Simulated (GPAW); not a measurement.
Consider I (C2/m).

```
I
1.0
     2.53835   -3.70662    0.00000
     2.53835    3.70662    0.00000
    -1.62087    0.00000    2.38110
I
1
Direct
  0.50000 0.50000 0.50000
```

Absorber: atom 1, with 2 I at 2.88 Å (linear, site symmetry 2/m). Method: GPAW, LDA, excited-electron core hole (neutral cell), 5-atom cell with 6.1 Å between holes, 3×3×3 k points, dipole transitions, Gaussian full width 10.6 eV.

This is not the structure that I takes at ambient pressure and room temperature (space group No. 64); it is a model or a phase of other conditions.

**Question.** Where do the maxima of the I K edge fall?

Main maxima up to 29 eV above the zero (height): 24.4 eV (1.35). A K edge sees empty p states on the absorber. 

The I K spectrum (energy from the lowest empty level; intensity scaled to a mean of 1 over the first 20 eV; polarised curves are means over the symmetry-equivalent atoms):

```
E (eV)  isotropic  ε ∥ x  ε ∥ y  ε ∥ z
  -2.0       0.32   0.33   0.08   0.56
  -1.5       0.36   0.36   0.10   0.62
  -1.0       0.40   0.40   0.13   0.67
  -0.5       0.44   0.44   0.15   0.72
   0.0       0.48   0.48   0.18   0.77
   0.5       0.52   0.52   0.22   0.81
   1.0       0.56   0.56   0.26   0.85
   1.5       0.59   0.59   0.30   0.89
   2.0       0.63   0.63   0.35   0.91
   2.5       0.66   0.66   0.40   0.93
   3.0       0.70   0.69   0.45   0.95
   3.5       0.73   0.73   0.51   0.96
   4.0       0.76   0.76   0.56   0.96
   4.5       0.79   0.79   0.62   0.96
   5.0       0.82   0.81   0.68   0.96
   5.5       0.84   0.84   0.73   0.95
   6.0       0.87   0.87   0.78   0.95
   6.5       0.89   0.89   0.83   0.94
   7.0       0.91   0.92   0.88   0.94
   7.5       0.93   0.94   0.92   0.94
   8.0       0.96   0.96   0.96   0.94
   8.5       0.98   0.98   1.00   0.95
   9.0       1.00   1.01   1.03   0.95
   9.5       1.02   1.03   1.06   0.97
  10.0       1.04   1.05   1.08   0.98
  10.5       1.06   1.07   1.10   1.00
  11.0       1.08   1.09   1.12   1.02
  11.5       1.10   1.11   1.14   1.04
  12.0       1.11   1.13   1.15   1.06
  12.5       1.13   1.14   1.17   1.09
  13.0       1.15   1.16   1.18   1.11
  13.5       1.17   1.18   1.19   1.14
  14.0       1.18   1.19   1.20   1.16
  14.5       1.20   1.20   1.22   1.18
  15.0       1.22   1.22   1.23   1.20
  15.5       1.23   1.23   1.24   1.22
  16.0       1.24   1.24   1.26   1.23
  16.5       1.26   1.25   1.27   1.25
  17.0       1.27   1.26   1.28   1.26
  17.5       1.28   1.27   1.30   1.27
  18.0       1.29   1.28   1.31   1.28
  18.5       1.30   1.28   1.32   1.29
  19.0       1.31   1.29   1.33   1.30
  19.5       1.31   1.30   1.34   1.30
  20.0       1.32   1.30   1.34   1.31
  20.5       1.33   1.31   1.35   1.32
  21.0       1.33   1.32   1.35   1.32
  21.5       1.33   1.32   1.35   1.33
  22.0       1.34   1.33   1.35   1.34
  22.5       1.34   1.33   1.35   1.34
  23.0       1.34   1.33   1.35   1.35
  23.5       1.35   1.34   1.34   1.35
  24.0       1.35   1.34   1.34   1.36
  24.5       1.35   1.35   1.33   1.37
  25.0       1.35   1.35   1.32   1.37
  25.5       1.34   1.35   1.31   1.37
  26.0       1.34   1.35   1.30   1.38
  26.5       1.34   1.35   1.29   1.38
  27.0       1.34   1.35   1.28   1.38
  27.5       1.33   1.34   1.27   1.38
  28.0       1.33   1.34   1.27   1.37
  28.5       1.32   1.34   1.26   1.37
  29.0       1.31   1.33   1.25   1.36
  29.5       1.31   1.32   1.24   1.35
  30.0       1.30   1.31   1.24   1.34
  30.5       1.29   1.30   1.23   1.33
  31.0       1.28   1.29   1.23   1.32
  31.5       1.27   1.28   1.23   1.30
  32.0       1.26   1.27   1.22   1.29
```

The script folds with a Gaussian, whereas the core hole's own line is a Lorentzian, so the onset is too steep and the first peak too high. The primitive cell holds an odd number of electrons, so a spin-paired run has to come out metallic; that is right for a metal, but some such compounds are magnetic or distorted insulators. The holes are only 6.1 Å apart, so the shape is probably not converged with cell size; no larger cell was run here. Lifetime broadening is put in by hand, and intensities beyond about 20 eV depend on it and on the partial waves. The structure is a computed Materials Project entry and may be a hypothetical form.

What the underlying runs cost (GPAW, LDA, I, cutoff 430 eV), all on 2 MPI ranks of Arm Neoverse V2, shared host:

| run | atoms | k-mesh | spectrum's k-mesh | empty bands | core hole | wall time |
| --- | --- | --- | --- | --- | --- | --- |
| SCF | 1 | 7×7×10 | – | – | – | 6.4 s |
| core-level spectrum | 5 | 3×3×3 | 3×3×3 | 136 | XCH | 1.7 min |

[Banner, clock and machine lines of the logs are left out without a mark of their own.]

[Logs are printed without paths, hosts, clocks, repeated set-up lines and the standing remarks that a program may print on its own settings, such as how far it seeks lower states.]

[Hosts, paths, dates, database ids (printed as entryN), source tags and the programs' standing remarks are cut or masked in the printed files.]

[Lists of maxima count a maximum above −3 eV only where it reaches 4 % of the highest in the window and stands out from its surroundings by 2 % of it (1.5 % where it reaches 55 %); shoulders and weaker maxima are passed over, and of the rest the first, up to two pre-edge ones and the few strongest are named.]
